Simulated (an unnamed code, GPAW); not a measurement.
# TiPbS3 (model structure): convergence and level of theory in optics

How far do the settings move the optical read-outs of TiPbS3 (model structure)? The cell was made here by substitution or stacking, whether or not such a phase is known. It was built so: All Hf replaced by Ti and O replaced by S in the Pm-3m structure of HfPbO3. The cell is first relaxed with the unnamed code.

Program: GPAW 26.7.0. Level of theory: DFT, RPBE, plane-wave PAW (GPAW data sets), scalar-relativistic, RPA, optical limit. Results are calculated unless marked as measured.

Report form: the programs' logs are mostly left out.

**1. Set-up**

The structure is cubic, space group Pm-3m (No. 221). The conventional cell has a = 4.890 Å, b = 4.890 Å, c = 4.890 Å, α = 90.00°, β = 90.00°, γ = 90.00°. Nearest to Pb lie 12 S at 3.46 Å. Ti has 6 S at 2.45 Å nearest. Nearest to S lie 2 Ti at 2.45 Å. All Hf replaced by Ti and O replaced by S in the Pm-3m structure of HfPbO3. Farther neighbours and most contacts between anions are not listed.

**2. Relaxation**

Spectra hang on bond lengths, so the cell is first brought to its minimum.

This step: DFT, RPBE, plane-wave PAW, default files, scalar-relativistic, relaxation (unnamed code).

input.yaml reads:

```yaml
crystal:
  lattice:
    - [4.89049671, 0.0, 0.0]
    - [0.0, 4.89049671, 0.0]
    - [0.0, 0.0, 4.89049671]
  atoms:
    - { symbol: Pb, position: [0.0, 0.0, 0.0] }
    - { symbol: Ti, position: [0.5, 0.5, 0.5] }
    - { symbol: S, position: [0.5, 0.5, 0.0] }
    - { symbol: S, position: [0.5, 0.0, 0.5] }
    - { symbol: S, position: [0.0, 0.5, 0.5] }
kpoints:
  mp_grid: { grid: [5, 5, 5] }
scf:
  occupations: { method: fermi_dirac, width: 0.05 }
hamiltonian:
  xc: rpbe
output:
  forces: true
  stress: true
  write_density: true
  write_potential: true
  elf: true
  volumetric_format: npy
relax:
  f_tol: 0.02
  max_steps: 50
  cell: {}
```

On the command line:

```console
$ dft run input.yaml --threads 1 --pin off --max-ram 4096MiB --backend cpu --events-out ev --progress --plain --runs-dir out
```

It took 8.8 s on 1 thread of Arm Neoverse V2, shared host; peak memory 0.4 GiB.

Step by step:

| step | energy less that of the first step (eV) | largest force component (eV/Å) | pressure (GPa) | volume (Å³) |
| --- | --- | --- | --- | --- |
| 1 | 0.0000 | 0.0000 | -2.70 | 116.97 |
| 2 | -0.0423 | 0.0000 | -0.08 | 112.29 |
| 3 | -0.0423 | 0.0000 | 0.01 | 112.15 |
| 4* | -0.0419 | 0.0000 | 0.01 | 112.15 |

Relaxation steps marked * repeat the geometry before them on a plane-wave basis chosen anew for their cell, so energy and pressure can jump there.

The run keeps the 48 symmetry operations that it works with, so distortions that break them were not tested.

| conventional cell, symmetrised | before | after | change |
| --- | --- | --- | --- |
| a (Å) | 4.890 | 4.822 | -1.4 % |
| b (Å) | 4.890 | 4.822 | -1.4 % |
| c (Å) | 4.890 | 4.822 | -1.4 % |
| volume (Å³/atom) | 23.39 | 22.43 | -4.1 % |

The relaxed structure:

```xyz
5
Lattice="4.8225 0.0000 0.0000 0.0000 4.8225 0.0000 0.0000 0.0000 4.8225" Properties=species:S:1:pos:R:3 pbc="T T T"
Pb    0.0000    0.0000    0.0000
Ti    2.4112    2.4112    2.4112
S     2.4112    2.4112    0.0000
S     2.4112    0.0000    2.4112
S     0.0000    2.4112    2.4112
```

The relaxation ends with a pressure of 0.01 GPa.

**3. Ground state**

The self-consistent density comes first; it also tells whether there is a gap, which decides the occupations and the need for a Drude term.

This step: DFT, RPBE, plane-wave PAW (GPAW data sets), scalar-relativistic, ground state (GPAW 26.7.0).

gs.py reads:

```python
from ase import Atoms
from ase.dft.bandgap import bandgap
from gpaw import GPAW, PW, FermiDirac

atoms = Atoms(['Pb', 'Ti', 'S', 'S', 'S'],
              cell=[[4.82247556, 0.00000000, 0.00000000],
                    [0.00000000, 4.82247556, 0.00000000],
                    [0.00000000, 0.00000000, 4.82247556]],
              scaled_positions=[[0.00000000, 0.00000000, 1.00000000],
                                [0.50000000, 0.50000000, 0.50000000],
                                [0.50000000, 0.50000000, 0.00000000],
                                [0.50000000, 0.00000000, 0.50000000],
                                [0.00000000, 0.50000000, 0.50000000]],
              pbc=[True, True, True])
atoms.calc = GPAW(mode=PW(500), xc='RPBE', kpts={'size': (5, 5, 5), 'gamma': True},
                  occupations=FermiDirac(0.05), maxiter=150, txt='gs.txt')
print('energy (eV)', atoms.get_potential_energy())
print('Fermi level (eV)', atoms.calc.get_fermi_level())
print('valence electrons', atoms.calc.get_number_of_electrons())
print('gap (eV)', bandgap(atoms.calc, output=None)[0])
print('direct gap (eV)', bandgap(atoms.calc, direct=True, output=None)[0])
atoms.calc.write('gs.gpw')
```

On the command line:

```console
$ OMP_NUM_THREADS=1 python gs.py
```

Read-outs, printed or worked out from the files:

| Property | Result |
| --- | --- |
| energy | -24.76 eV |
| Fermi energy | 5.951 eV |
| electrons | 44 |

There are states at the Fermi level within the smearing, so the occupations stay smeared and the carriers get a Drude term.

**4. Bands for the response**

The response needs many more empty bands than the density does.

This step: DFT, RPBE, plane-wave PAW (GPAW data sets), scalar-relativistic, bands at fixed density (GPAW 26.7.0).

nscf.py reads:

```python
from ase.dft.bandgap import bandgap
from gpaw import GPAW, FermiDirac

calc = GPAW('gs.gpw').fixed_density(kpts={'size': (8, 8, 8), 'gamma': True}, nbands=65, convergence={'bands': 59},
                                    occupations=FermiDirac(0.05), txt='nscf.txt')
print('gap (eV)', bandgap(calc, output=None)[0])
print('direct gap (eV)', bandgap(calc, direct=True, output=None)[0])
print('top band over the Fermi level (eV)', min(calc.get_eigenvalues(kpt=k)[58] for k in range(len(calc.get_ibz_k_points()))) - calc.get_fermi_level())
calc.write('full.gpw', mode='all')
```

On the command line:

```console
$ OMP_NUM_THREADS=1 python nscf.py
```

**5. Dielectric function, RPA**

Local fields let the induced charge screen the field inside the cell, which as a rule lowers ε, most along directions where the density is uneven.

This step: DFT, RPBE, plane-wave PAW (GPAW data sets), scalar-relativistic, RPA, optical limit (GPAW 26.7.0).

df.py reads:

```python
from gpaw.response.df import DielectricFunction

df = DielectricFunction('full.gpw', frequencies={'type': 'nonlinear', 'domega0': 0.03, 'omega2': 8},
                        ecut=50,
                        eta=0.15,
                        nbands=59,
                        rate=0.1,
                        txt='df.txt')
for direction in ['x']:
    df.get_dielectric_function(xc='RPA', direction=direction, filename=f'df_{direction}.csv')
```

On the command line:

```console
$ OMP_NUM_THREADS=1 python df.py
```

Sum at mesh points, not converged in k. Im ε, E ∥ x against photon energy; read off at these points:

photon energy (eV), Im ε, E ∥ x and a bar:
```
     0.50        8.7 ##########
     0.78       10.4 #############
     1.00        7.3 #########
     1.50       23.5 ##############################
     2.00       18.4 #######################
     2.50       10.6 #############
     3.00        8.6 ##########
     3.50        9.2 ###########
     4.00        8.6 ##########
     4.50        8.5 ##########
     5.00        7.7 #########
     5.50        5.0 #####
     6.00        3.0 ###
     6.50        2.2 ##
     7.00        2.0 #
     7.50        2.7 ##
     8.00        3.2 ###
     8.50        2.3 ##
     9.00        2.0 ##
     9.50        2.1 ##
    10.00        2.1 ##
    10.50        2.0 #
    11.00        2.0 ##
    11.50        2.1 ##
    12.00        1.9 #
    12.50        2.4 ##
    13.00        1.5 #
    13.50        1.1 
    14.00        1.0 
    14.50        0.8
```

The Im ε, E ∥ x has its highest peak at 1.56 eV.

**6. ALDA kernel**

ALDA on top of RPA lets exchange and correlation respond too.

This step: DFT, RPBE, plane-wave PAW (GPAW data sets), scalar-relativistic, linear-response TDDFT with the ALDA kernel, optical limit (GPAW 26.7.0).

Edit df.py of step 5 so:

```diff
@@ -9,2 +9,2 @@
 for direction in ['x']:
-    df.get_dielectric_function(xc='RPA', direction=direction, filename=f'df_{direction}.csv')
+    df.get_dielectric_function(xc='ALDA', direction=direction, filename=f'df_{direction}.csv')
```

On the command line:

```console
$ OMP_NUM_THREADS=1 python df.py
```

The runs together. The Im ε by photon energy; read off at these points:

| photon energy (eV) | base run | ALDA kernel |
| --- | --- | --- |
| 0.50 | 8.71 | 8.73 |
| 0.78 | 10.4 | 10.5 |
| 1.00 | 7.32 | 7.40 |
| 1.50 | 23.5 | 24.0 |
| 2.00 | 18.4 | 18.8 |
| 2.50 | 10.6 | 10.9 |
| 3.00 | 8.56 | 8.91 |
| 3.50 | 9.19 | 9.52 |
| 4.00 | 8.57 | 8.85 |
| 4.50 | 8.55 | 8.65 |
| 5.00 | 7.73 | 7.68 |
| 5.50 | 4.98 | 4.91 |
| 6.00 | 3.04 | 2.98 |
| 6.50 | 2.24 | 2.24 |
| 7.00 | 1.95 | 1.99 |
| 7.50 | 2.65 | 2.80 |
| 8.00 | 3.18 | 3.30 |
| 8.50 | 2.28 | 2.43 |
| 9.00 | 2.00 | 2.18 |
| 9.50 | 2.13 | 2.41 |
| 10.00 | 2.06 | 2.25 |
| 10.50 | 1.96 | 2.16 |
| 11.00 | 2.03 | 2.29 |
| 11.50 | 2.08 | 2.44 |
| 12.00 | 1.92 | 2.35 |
| 12.50 | 2.44 | 2.07 |
| 13.00 | 1.49 | 1.41 |
| 13.50 | 1.09 | 1.11 |
| 14.00 | 1.04 | 1.09 |
| 14.50 | 0.825 | 0.874 |

The Im ε (base run) has its highest peak at 1.56 eV.

**7. Carrier damping, 0.01 eV**

The carriers' scattering rate is a typed number in the Drude term.

This step: DFT, RPBE, plane-wave PAW (GPAW data sets), scalar-relativistic, RPA, optical limit (GPAW 26.7.0).

df.py reads:

```python
from gpaw.response.df import DielectricFunction

df = DielectricFunction('full.gpw', frequencies={'type': 'nonlinear', 'domega0': 0.03, 'omega2': 8},
                        ecut=50,
                        eta=0.15,
                        nbands=59,
                        rate=0.01,
                        txt='df.txt')
for direction in ['x']:
    df.get_dielectric_function(xc='RPA', direction=direction, filename=f'df_{direction}.csv')
```

On the command line:

```console
$ OMP_NUM_THREADS=1 python df.py
```

The runs together. Table of Im ε by photon energy; read off at these points:

| photon energy (eV) | base run | carrier damping, 0.01 eV |
| --- | --- | --- |
| 0.50 | 8.71 | 4.51 |
| 0.78 | 10.4 | 9.26 |
| 1.00 | 7.32 | 6.76 |
| 1.50 | 23.5 | 23.3 |
| 2.00 | 18.4 | 18.4 |
| 2.50 | 10.6 | 10.5 |
| 3.00 | 8.56 | 8.54 |
| 3.50 | 9.19 | 9.17 |
| 4.00 | 8.57 | 8.56 |
| 4.50 | 8.55 | 8.54 |
| 5.00 | 7.73 | 7.73 |
| 5.50 | 4.98 | 4.98 |
| 6.00 | 3.04 | 3.04 |
| 6.50 | 2.24 | 2.24 |
| 7.00 | 1.95 | 1.95 |
| 7.50 | 2.65 | 2.65 |
| 8.00 | 3.18 | 3.18 |
| 8.50 | 2.28 | 2.28 |
| 9.00 | 2.00 | 2.00 |
| 9.50 | 2.13 | 2.13 |
| 10.00 | 2.06 | 2.06 |
| 10.50 | 1.96 | 1.96 |
| 11.00 | 2.03 | 2.03 |
| 11.50 | 2.08 | 2.07 |
| 12.00 | 1.92 | 1.92 |
| 12.50 | 2.44 | 2.44 |
| 13.00 | 1.49 | 1.49 |
| 13.50 | 1.09 | 1.09 |
| 14.00 | 1.04 | 1.04 |
| 14.50 | 0.825 | 0.825 |

The Im ε (base run) has its highest peak at 1.56 eV.

**8. What came out**

In words: The carriers' damping of 0.1 eV is typed, not computed; it shapes the response at the lowest energies. The run has no spin polarisation; magnetic order or correlation, untested here, could change the spectrum. Spin-orbit coupling is left out although heavy atoms are present. In this version of GPAW the matrix elements of the optical limit are incomplete, which can lower ε − 1 by up to a tenth where first-row anions or d states rule, and shift it by more in d metals. GPAW's carrier term has the form −ωp²/(ω + i·rate)², which damps like twice the rate and fails at low energy, so the curves leave the lowest energies out. In the base run the sum runs over mesh points 0.16 Å⁻¹ apart with no interpolation, so peaks are partly noise of the mesh, and the Drude plasma energy, a sum over the Fermi surface, isn't converged.

[Machine, clock and banner lines and Python warnings are left out of the logs.]

[Logs are printed without paths, hosts, clocks, repeated set-up lines and the standing remarks that a program may print on its own settings, such as how far it seeks lower states.]

[Hosts, paths, dates, database ids (printed as entryN), source tags and the programs' standing remarks are cut or masked in the printed files.]
